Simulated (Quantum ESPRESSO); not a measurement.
# LiF (Fm-3m): phonons against volume

Aim: how the vibrations of LiF shift with volume, and the expansion that follows.

Experimental results on record:
- volume expansion coefficient 99.6 1e-6/K and heat capacity C_P per formula unit 42 J/mol/K near room temperature (given in “High-Throughput Prediction of Finite-Temperature Properties using the Quasi-Harmonic Approximation”, 2016, arXiv:1603.06924)
- volume expansion coefficient 106.5 1e-6/K near room temperature (given in “Descriptors for thermal expansion in solids”, 2017, arXiv:1701.03966)

Program: Quantum ESPRESSO 7.5. Level of theory: DFT LDA, scalar-relativistic, plane waves, PseudoDojo norm-conserving pseudopotentials. Results are calculated unless marked as measured.

## Step 1: Starting point

It takes space group Fm-3m (No. 225, cubic). The conventional cell has a = 4.028 Å, b = 4.028 Å, c = 4.028 Å, α = 90.00°, β = 90.00°, γ = 90.00°. Nearest to Li lie 6 F at 2.01 Å. Nearest to F lie 6 Li at 2.01 Å. Farther neighbours and most contacts between anions are not listed.

## Step 2: Probe on a coarse mesh

A cheap single point shows whether the cell is a metal or an insulator and how far it is from rest; that sets the k-mesh and the occupations of what follows.

probe.in

```
&CONTROL
  calculation = 'scf'
  prefix      = 'x'
  outdir      = './tmp'
  pseudo_dir  = './pseudo'
  tprnfor     = .true.
  tstress     = .true.
  verbosity   = 'high'
/
&SYSTEM
  ibrav       = 0
  nat         = 2
  ntyp        = 2
  ecutwfc     = 84.0
  occupations = 'smearing'
  smearing    = 'gaussian'
  degauss     = 0.01
/
&ELECTRONS
  conv_thr         = 1.0d-07
  mixing_beta      = 0.7
  electron_maxstep = 100
/
ATOMIC_SPECIES
 Li      6.9400  Li.upf
 F      18.9984  F.upf
CELL_PARAMETERS angstrom
     0.000000000    2.014000000    2.014000000
     2.014000000    0.000000000    2.014000000
     2.014000000    2.014000000    0.000000000
ATOMIC_POSITIONS crystal
 Li     0.000000000   0.000000000   0.000000000
 F      0.500000000   0.500000000   0.500000000
K_POINTS automatic
 8 8 8 0 0 0
```

Started as:

```
> OMP_NUM_THREADS=1 mpirun -n 8 pw.x -nk 8 -in probe.in > probe.out
```

Log:

```text
Program PWSCF v.7.5

     This program is part of the open-source Quantum ESPRESSO suite
     for quantum simulation of materials; please cite
         "P. Giannozzi et al., J. Phys.:Condens. Matter 21 395502 (2009);
         "P. Giannozzi et al., J. Phys.:Condens. Matter 29 465901 (2017);
         "P. Giannozzi et al., J. Chem. Phys. 152 154105 (2020);
     in publications or presentations arising from this work. More details at

     Message from routine setup:
     using ibrav=0 with symmetry is DISCOURAGED, use correct ibrav instead

     G-vector sticks info
     --------------------
     sticks:   dense  smooth     PW     G-vecs:    dense   smooth      PW
     Sum         673     673    211                11575    11575    1989

     Using Slab Decomposition

     bravais-lattice index     =            0
     lattice parameter (alat)  =       5.3824  a.u.
     unit-cell volume          =     110.2567 (a.u.)^3
     number of atoms/cell      =            2
     number of atomic types    =            2
     number of electrons       =        10.00
     number of Kohn-Sham states=            9
     kinetic-energy cutoff     =      84.0000  Ry
     charge density cutoff     =     336.0000  Ry
     scf convergence threshold =      1.0E-07
     mixing beta               =       0.7000
     number of iterations used =            8  plain     mixing
     Exchange-correlation= SLA  PW   NOGX NOGC
                           (   1   4   0   0   0   0   0)

     celldm(1)=   5.382367  celldm(2)=   0.000000  celldm(3)=   0.000000
     celldm(4)=   0.000000  celldm(5)=   0.000000  celldm(6)=   0.000000

     crystal axes: (cart. coord. in units of alat)
               a(1) = (   0.000000   0.707107   0.707107 )
               a(2) = (   0.707107   0.000000   0.707107 )
               a(3) = (   0.707107   0.707107   0.000000 )

     reciprocal axes: (cart. coord. in units 2 pi/alat)
               b(1) = ( -0.707107  0.707107  0.707107 )
               b(2) = (  0.707107 -0.707107  0.707107 )
               b(3) = (  0.707107  0.707107 -0.707107 )

     PseudoPot. # 1 for Li read from file:
     ./pseudo/Li.upf
     Pseudo is Norm-conserving, Zval =  3.0
     Using radial grid of 1944 points,  4 beta functions with:
                l(1) =   0
                l(2) =   0
                l(3) =   1
                l(4) =   1

     PseudoPot. # 2 for F  read from file:
     ./pseudo/F.upf
     Pseudo is Norm-conserving + core correction, Zval =  7.0
     Using radial grid of  824 points,  5 beta functions with:
                l(1) =   0
                l(2) =   0
                l(3) =   1
                l(4) =   1
                l(5) =   2

     atomic species   valence    mass     pseudopotential
     Li                3.00     6.94000     Li( 1.00)
     F                 7.00    18.99840     F ( 1.00)

     48 Sym. Ops., with inversion, found

                                    s                        frac. trans.

      isym =  1     identity

 cryst.   s( 1) = (     1          0          0      )
                  (     0          1          0      )
                  (     0          0          1      )

 cart.    s( 1) = (  1.0000000 -0.0000000  0.0000000 )
                  ( -0.0000000  1.0000000  0.0000000 )
                  ( -0.0000000  0.0000000  1.0000000 )

      isym =  2     180 deg rotation - cart. axis [0,0,1]

 cryst.   s( 2) = (     0          1         -1      )
                  (     1          0         -1      )
                  (     0          0         -1      )

 cart.    s( 2) = ( -1.0000000  0.0000000  0.0000000 )
                  (  0.0000000 -1.0000000  0.0000000 )
                  (  0.0000000 -0.0000000  1.0000000 )

      isym =  3     180 deg rotation - cart. axis [0,1,0]

 cryst.   s( 3) = (     0         -1          1      )
                  (     0         -1          0      )
                  (     1         -1          0      )

 cart.    s( 3) = ( -1.0000000 -0.0000000 -0.0000000 )
                  (  0.0000000  1.0000000 -0.0000000 )
                  (  0.0000000  0.0000000 -1.0000000 )

      isym =  4     180 deg rotation - cart. axis [1,0,0]

 cryst.   s( 4) = (    -1          0          0      )
                  (    -1          0          1      )
                  (    -1          1          0      )

 cart.    s( 4) = (  1.0000000  0.0000000 -0.0000000 )
                  ( -0.0000000 -1.0000000 -0.0000000 )
                  ( -0.0000000 -0.0000000 -1.0000000 )

      isym =  5     180 deg rotation - cart. axis [1,1,0]

 cryst.   s( 5) = (    -1          0          1      )
[...]
cart.    s( 5) = ( -0.0000000  1.0000000 -0.0000000 )
[...]
isym =  6     180 deg rotation - cart. axis [1,-1,0]

 cryst.   s( 6) = (     0         -1          0      )
[...]
cart.    s( 6) = (  0.0000000 -1.0000000 -0.0000000 )
[...]
isym =  7      90 deg rotation - cart. axis [0,0,-1]

 cryst.   s( 7) = (     0          1          0      )
[...]
cart.    s( 7) = (  0.0000000  1.0000000  0.0000000 )
[...]
isym =  8      90 deg rotation - cart. axis [0,0,1]

 cryst.   s( 8) = (     1          0         -1      )
[...]
cart.    s( 8) = ( -0.0000000 -1.0000000  0.0000000 )
[...]
isym =  9     180 deg rotation - cart. axis [1,0,1]

 cryst.   s( 9) = (    -1          1          0      )
[...]
cart.    s( 9) = (  0.0000000  0.0000000  1.0000000 )
[...]
isym = 10     180 deg rotation - cart. axis [-1,0,1]

 cryst.   s(10) = (     0          0         -1      )
[...]
cart.    s(10) = ( -0.0000000  0.0000000 -1.0000000 )
[...]
isym = 11      90 deg rotation - cart. axis [0,1,0]

 cryst.   s(11) = (     0          0          1      )
[...]
cart.    s(11) = ( -0.0000000 -0.0000000  1.0000000 )
[...]
isym = 12      90 deg rotation - cart. axis [0,-1,0]

 cryst.   s(12) = (     1         -1          0      )
[...]
cart.    s(12) = (  0.0000000 -0.0000000 -1.0000000 )
[...]
isym = 13     180 deg rotation - cart. axis [0,1,1]

 cryst.   s(13) = (     1          0          0      )
[...]
cart.    s(13) = ( -1.0000000  0.0000000 -0.0000000 )
[...]
isym = 14     180 deg rotation - cart. axis [0,1,-1]

 cryst.   s(14) = (    -1          0          0      )
[...]
19.8121

     occupation numbers
     1.0000   1.0000   1.0000   1.0000   1.0000   0.0000   0.0000   0.0000
     0.0000

          k =-0.2652-0.4419 0.4419 (  1440 PWs)   bands (ev):

[...]
occupation numbers
[...]
k =-0.1768-0.3536 0.3536 (  1434 PWs)   bands (ev):

[...]
occupation numbers
[...]
k =-0.0884-0.2652 0.2652 (  1427 PWs)   bands (ev):

[...]
occupation numbers
[...]
k = 0.0000-0.1768 0.1768 (  1432 PWs)   bands (ev):

[...]
occupation numbers
[...]
k = 0.3536 0.0000 0.0000 (  1427 PWs)   bands (ev):

[...]
occupation numbers
[...]
k = 0.4419 0.0884-0.0884 (  1427 PWs)   bands (ev):

[...]
occupation numbers
[...]
k =-0.1768-0.5303 0.5303 (  1439 PWs)   bands (ev):

[...]
occupation numbers
[...]
k =-0.0884-0.4419 0.4419 (  1438 PWs)   bands (ev):

[...]
occupation numbers
[...]
k = 0.0000-0.3536 0.3536 (  1428 PWs)   bands (ev):

[...]
k = 0.5303-0.0000 0.0000 (  1431 PWs)   bands (ev):

[...]
k =-0.0884-0.6187 0.6187 (  1436 PWs)   bands (ev):

[...]
k = 0.0000-0.5303 0.5303 (  1448 PWs)   bands (ev):

[...]
k =-0.7071 0.0000 0.0000 (  1428 PWs)   bands (ev):

[...]
k = 0.3536 0.1768 0.0000 (  1421 PWs)   bands (ev):

[...]
occupation numbers
[...]
k =-0.2652-0.4419 0.6187 (  1436 PWs)   bands (ev):

[...]
occupation numbers
[...]
k =-0.1768-0.3536 0.5303 (  1440 PWs)   bands (ev):

[...]
occupation numbers
[...]
k =-0.1768-0.5303 0.7071 (  1436 PWs)   bands (ev):

[...]
occupation numbers
[...]
k =-0.0884-0.4419 0.6187 (  1435 PWs)   bands (ev):

   -39.0949 -18.3428  -1.9219  -1.1659  -0.2382  14.2586  15.4283  18.3171
    19.5446

     occupation numbers
     1.0000   1.0000   1.0000   1.0000   1.0000   0.0000   0.0000   0.0000
     0.0000

          k = 0.0000-0.3536 0.5303 (  1437 PWs)   bands (ev):

   -39.0976 -18.3830  -1.5534  -1.4177  -0.0961  13.7433  15.3269  18.7778
    19.4312

     occupation numbers
     1.0000   1.0000   1.0000   1.0000   1.0000   0.0000   0.0000   0.0000
     0.0000

          k =-0.7071 0.1768-0.0000 (  1428 PWs)   bands (ev):

   -39.0926 -18.2931  -2.3239  -0.8679  -0.4138  14.9618  15.8324  17.6348
    19.8437

     occupation numbers
     1.0000   1.0000   1.0000   1.0000   1.0000   0.0000   0.0000   0.0000
     0.0000

          k =-0.7071 0.3536 0.0000 (  1448 PWs)   bands (ev):

   -39.0919 -18.3084  -1.6353  -1.6353  -0.3039  15.1703  15.1703  17.5560
    19.4547

     occupation numbers
     1.0000   1.0000   1.0000   1.0000   1.0000   0.0000   0.0000   0.0000
     0.0000

     the Fermi energy is     4.7653 ev

!    total energy              =     -63.66078922 Ry
     estimated scf accuracy    <          6.8E-09 Ry
     smearing contrib. (-TS)   =      -0.00000000 Ry
     internal energy E=F+TS    =     -63.66078922 Ry

     The total energy is F=E-TS. E is the sum of the following terms:
     one-electron contribution =     -25.03607515 Ry
     hartree contribution      =      16.43506677 Ry
     xc contribution           =     -14.11150418 Ry
     ewald contribution        =     -40.94827666 Ry

     convergence has been achieved in   7 iterations

     Forces acting on atoms (cartesian axes, Ry/au):

     atom    1 type  1   force =    -0.00000000   -0.00000000    0.00000000
     atom    2 type  2   force =     0.00000000    0.00000000   -0.00000000
     The non-local contrib.  to forces
     atom    1 type  1   force =    -0.00000000   -0.00000000    0.00000000
     atom    2 type  2   force =     0.00000000   -0.00000000    0.00000000
     The ionic contribution  to forces
     atom    1 type  1   force =     0.00000000    0.00000000    0.00000000
     atom    2 type  2   force =     0.00000000    0.00000000    0.00000000
     The local contribution  to forces
     atom    1 type  1   force =     0.00000000   -0.00000000   -0.00000000
     atom    2 type  2   force =    -0.00000000   -0.00000000   -0.00000000
     The core correction contribution to forces
     atom    1 type  1   force =     0.00000000    0.00000000    0.00000000
     atom    2 type  2   force =    -0.00000000   -0.00000000   -0.00000000
     The Hubbard contrib.    to forces
     atom    1 type  1   force =     0.00000000    0.00000000    0.00000000
     atom    2 type  2   force =     0.00000000    0.00000000    0.00000000
     The SCF correction term to forces
     atom    1 type  1   force =     0.00000000   -0.00000000    0.00000000
     atom    2 type  2   force =     0.00000000   -0.00000000   -0.00000000

     Total force =     0.000000     Total SCF correction =     0.000000

     Computing stress (Cartesian axis) and pressure

          total   stress  (Ry/bohr**3)                   (kbar)     P=      -67.01
  -0.00045555  -0.00000000  -0.00000000          -67.01       -0.00       -0.00
  -0.00000000  -0.00045555  -0.00000000           -0.00      -67.01       -0.00
  -0.00000000  -0.00000000  -0.00045555           -0.00       -0.00      -67.01

     kinetic stress (kbar)  37997.30     -0.00     -0.00
                               -0.00  37997.30     -0.00
                               -0.00     -0.00  37997.30

     local   stress (kbar)  -8971.74      0.00      0.00
                                0.00  -8971.74      0.00
                                0.00      0.00  -8971.74

     nonloc. stress (kbar) -12490.35     -0.00     -0.00
                               -0.00 -12490.35     -0.00
                               -0.00     -0.00 -12490.35

     hartree stress (kbar)   7309.25     -0.00      0.00
                               -0.00   7309.25     -0.00
                                0.00     -0.00   7309.25

     exc-cor stress (kbar)  -3339.10      0.00      0.00
                                0.00  -3339.10      0.00
                                0.00      0.00  -3339.10

     corecor stress (kbar)  -2361.23      0.00      0.00
                                0.00  -2361.23      0.00
                                0.00      0.00  -2361.23

     ewald   stress (kbar) -18211.14     -0.00      0.00
                               -0.00 -18211.14      0.00
                                0.00      0.00 -18211.14

     hubbard stress (kbar)      0.00      0.00      0.00
                                0.00      0.00      0.00
                                0.00      0.00      0.00

     DFT-D   stress (kbar)      0.00      0.00      0.00
[...]
XDM     stress (kbar)      0.00      0.00      0.00
[...]
dft-nl  stress (kbar)      0.00      0.00      0.00
                                0.00      0.00      0.00
                                0.00      0.00      0.00

     TS-vdW  stress (kbar)      0.00      0.00      0.00
                                0.00      0.00      0.00
                                0.00      0.00      0.00

     MDB     stress (kbar)      0.00      0.00      0.00
                                0.00      0.00      0.00
                                0.00      0.00      0.00

     3D-RISM stress (kbar)      0.00      0.00      0.00
                                0.00      0.00      0.00
                                0.00      0.00      0.00

     Writing all to output data dir ./tmp/x.save/ :
     XML data file, charge density, pseudopotentials, collected wavefunctions

   JOB DONE.
```

The job ended after 1.1 s (8 MPI ranks of Arm Neoverse V2, shared host).

This step gave:

```
volume per atom   : 8.169 Å³
pressure          : -6.701 GPa
gap on the k-mesh : 8.864 eV
```

The start is under -6.7 GPa at this level and looks like an insulator or semiconductor on this mesh.

[end of part 1 of 9]

[Logs are printed without paths, hosts, clocks, repeated set-up lines and the standing remarks that a program may print on its own settings, such as how far it seeks lower states.]

[Hosts, paths, dates, database ids (printed as entryN), source tags and the programs' standing remarks are cut or masked in the printed files.]

[A step with changed settings may run another functional than the one named; its input shows which.]

[Of the runs on displaced cells, only some may be shown.]
